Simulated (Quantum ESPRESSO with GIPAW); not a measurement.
## ZnF2: NMR parameters from first principles

Aim: the magnetic shielding of every site in ZnF2.

What was measured: 19F isotropic shift -200.7 ppm, in “NMR parameters in alkali, alkaline earth and rare earth fluorides from first principle calculations” (2011; arXiv:1105.1645), quoting earlier work. Shifts are on the scales named with the reference lines below.

Method: DFT, PBE, plane-wave PAW (pslibrary 1.0.0 recipes), scalar-relativistic, GIPAW; a patched development version of the program, in Quantum ESPRESSO with GIPAW 8.0dev (patched build).

Most raw output is cut from this account.

## 1. Set-up

The structure is tetragonal, space group P4_2/mnm (No. 136). The conventional cell has a = 4.705 Å, b = 4.705 Å, c = 3.134 Å, α = 90.00°, β = 90.00°, γ = 90.00°. Nearest to Zn lie 6 F at 2.01 to 2.05 Å. Nearest to F lie 3 Zn at 2.01 to 2.05 Å. Farther neighbours and most contacts between anions are not listed.

The cell is an entry of the Crystallography Open Database.

A relaxation of the atoms beforehand (Quantum ESPRESSO with GIPAW) moved none by more than 0.003 Å.

## 2. Self-consistent run

GIPAW is a response on top of the ground state, so the wavefunctions come first. Their errors pass straight into the induced current, hence the tight threshold. No empty states are asked for: the response is solved without them. The mesh has a spacing of 0.29 Å⁻¹ at most. The PAW files were made with ld1.x from the pslibrary 1.0.0 recipes, with GIPAW reconstruction switched on (the recipe of F slightly mended, as the packaged one fails to give a sound file).

The input, scf.in:

```
&control
  calculation = 'scf'
  prefix = 'x'
  outdir = './tmp/'
  pseudo_dir = './'
/
&system
  ibrav = 0
  nat = 6
  ntyp = 2
  ecutwfc = 55
  ecutrho = 330
  nbnd = 26
/
&electrons
  conv_thr = 1.0d-10
  mixing_beta = 0.7
  electron_maxstep = 100
/
ATOMIC_SPECIES
  Zn 65.380 Zn.pbe-dn-kjpaw_psl.1.0.0-gipaw.UPF
  F 18.998 F.pbe-n-kjpaw_psl.1.0.0-gipaw.UPF
CELL_PARAMETERS angstrom
  4.70480000 0.00000000 0.00000000
  0.00000000 4.70480000 0.00000000
  0.00000000 0.00000000 3.13380000
ATOMIC_POSITIONS crystal
  Zn 0.50000000 0.50000000 0.50000000
  Zn 0.00000000 0.00000000 0.00000000
  F 0.80240000 0.19760000 0.50000000
  F 0.69760000 0.69760000 0.00000000
  F 0.19760000 0.80240000 0.50000000
  F 0.30240000 0.30240000 0.00000000
K_POINTS automatic
  5 5 7 1 1 1
```

Started as:

```console
mpirun -np 4 pw.x -nk 4 -in scf.in > scf.out
```

Wall time 21 s (4 MPI ranks of Arm Neoverse V1, shared host); peak memory 0.61 GiB.

It converged in 12 cycles to an estimated accuracy of 4e-11 Ry, on 24 irreducible k-points.

## 3. GIPAW: job nmr

The job finds the current that a weak uniform field induces (applied as a long wave, q_gipaw) and the field that this current makes at each nucleus. On atoms with p or d valence electrons much of the paramagnetic part arises close to the nucleus, where the PAW partial waves rebuild the true states. pawproj makes the reconstruction use the PAW data sets' own projectors.

The input, nmr.in:

```
&inputgipaw
  job = 'nmr'
  prefix = 'x'
  tmp_dir = './tmp/'
  restart_mode = 'from_scratch'
  verbosity = 'low'
  q_gipaw = 0.01
  spline_ps = .true.
  conv_threshold = 1.0d-11
  use_nmr_macroscopic_shape = .false.
  pawproj(1) = .true.
  pawproj(2) = .true.
/
```

Started as:

```console
mpirun -np 4 gipaw.x -in nmr.in > nmr.out
```

Wall time 4.4 min (4 MPI ranks); peak memory 0.33 GiB.

The f-sum rule is met to 0.0099 of 35.5 (0.03 %). Converged shieldings require that this miss be small, but a small miss does not prove them.

From the symmetric part of each tensor, with principal values σ11 ≤ σ22 ≤ σ33: σ_iso is their mean, the span is σ33 − σ11 and the skew 3(σ_iso − σ22)/span. (gipaw.x prints an anisotropy in another convention.)

```tsv
site	atom no.	atoms in cell	σ_iso (ppm)	span (ppm)	skew
Zn	1	2	1826	82	0.08
F	3	4	345.4	55.5	-0.16
```

The macroscopic shape term is switched off. For a spherical sample the valence susceptibility of this run would add about 9 ppm to every site, a rough estimate, since the susceptibility converges slowly and lacks part of the PAW terms. Differences within the crystal don't depend on it, but shieldings of different compounds can't be compared to better than a few ppm without it.

In this run the largest span is that of Zn (site symmetry mmm), with principal values 1786, 1823 and 1868 ppm.

67Zn also has a quadrupolar coupling here. It is not given: on PAW files the efg job of this gipaw.x leaves out the augmentation charge of neighbouring atoms and can miss by tens of per cent.

## 4. From shieldings to shifts

Spectra are read against a reference compound, and shifts rise as shieldings fall. A slope other than one corrects for the functional's tendency to overstate or understate differences of shielding.

To turn shieldings into shifts, lines fitted to measured solids are used. 19F: δ = (115.2 − σ) / 1.188, zero at CFCl3, fitted to 6 measured values, from BaF2, CdF2, KF, LiF, MgF2 and NaF, with a scatter of 6.4 ppm r.m.s. (this compound left out) (CaF2 fall off this line, as semilocal functionals put their cations' empty d or f shells too low, and are left out), on σ without the shape term. Kinds of site that fitted badly were split off after the misses were seen, so the scatter is that of the points kept.

Covalently bonded atoms count as neighbours within 1.18 times the sum of their radii. Otherwise a cation's neighbours lie within 1.2 times its shortest bond (1.3 for large cations, each anion's radius taken off where they differ), and an anion's are the cations that count it.

```tsv
site	atom no.	atoms in cell	surroundings	bonds (Å)	δ_iso (ppm)
Zn	1	2	ZnF6	2.01 to 2.05	-
F	3	4	bound to Zn3	2.01 to 2.05	-193.7
```

Simulated spectrum, 19F MAS at 100 kHz, 18.8 T (753.5 MHz), lines broadened by 2 ppm; rigid lattice, with dipolar and J couplings left out: a single narrow line at -193.7 ppm.

## 5. Other settings and structures

Each row names what was changed: another mesh tests the sampling of the zone; another functional shows how far the paramagnetic term hangs on the exchange-correlation form; another cutoff tests the basis.

Changes of σ_iso (ppm) against the run above (PBE, cutoffs 55 and 330 Ry, mesh 5×5×7, 19 min). Times are CPU times of pw.x and gipaw.x together, on 4 MPI ranks of Arm Neoverse V1, shared host; on a shared host they are rough. A run is marked as doubtful where the f-sum miss passes 0.015 electrons, or that much for each three atoms in larger cells (with Tl, Pb, Hg, Bi or Sn a third of that, or a mesh spacing over 0.26 Å⁻¹), or where the susceptibility is unphysically large.

```tsv
run	CPU time	f-sum miss	Zn	F
mesh 6×6×9	25 min	0.010	-0.0	-0.1
LDA	18 min	0.0097	-47.1	-15.9
cutoffs 40 and 320 Ry (marked)	11 min	0.057	-0.5	+0.1
mesh 3×3×5 (coarse on purpose)	7.5 min	0.0043	+0.4	+3.6
Wu-Cohen	19 min	0.0097	-20.6	-6.6
```

The largest move is -47.1 ppm, on Zn, from LDA.

## 6. A bad input

For contrast, the same job on a spoilt input.

nmr.in, as its differences from that of step 3:

```diff
@@ -6,3 +6,3 @@
   verbosity = 'low'
-  q_gipaw = 0.01
+  q_gipaw = 1
   spline_ps = .true.
```

It took 4.6 min on 4 MPI ranks; peak memory 0.34 GiB; 18 min of CPU time.

The run ends without an error, but the fault (a field wave vector far too long) moves σ_iso of F by -260.8 ppm (both without the shape term); the f-sum rule is missed by 0.40 electrons. Its numbers are not to be used. The field is then no longer uniform over the cell, and the limit q → 0 is not reached.

## 7. Comparison with the measured values

```tsv
quantity	site	measured	calculated	difference
19F isotropic shift (ppm)	F	-200.7	-193.7	+7.0
```

## 8. Outcome

```json
{"19F shift": "-193.7 ppm", "67Zn shielding without shape term": "1826 ppm"}
```

In words: 19F has one site (bound to Zn3), with isotropic shift -193.7 ppm. Verdict on the shifts: 19F good, missed by 7 ppm at most, 1.1 times the scatter of its line. Going to mesh 6×6×9 changes no isotropic shielding by more than 0.08 ppm, so the main run is converged in that respect. A higher cutoff was not carried through on these files. The cheaper run with mesh 3×3×5 takes about 40 % of the time and is off by 3.6 ppm on F. The largest change with the functional is 47.1 ppm in absolute shielding; part of that drops out once each functional has its own reference line. This build of gipaw.x prints that it is not audited and that its numbers are no references by themselves. It also reports spline_ps as false although the input sets it; why was not traced.

[Logs are printed without paths, hosts, clocks, repeated set-up lines and the standing remarks that a program may print on its own settings, such as how far it seeks lower states.]

[Hosts, paths, dates, database ids (printed as entryN), source tags and the programs' standing remarks are cut or masked in the printed files.]

[Where no reference line passes its bar on scatter, no shift is given, so a measured shift of this compound may stand uncompared.]
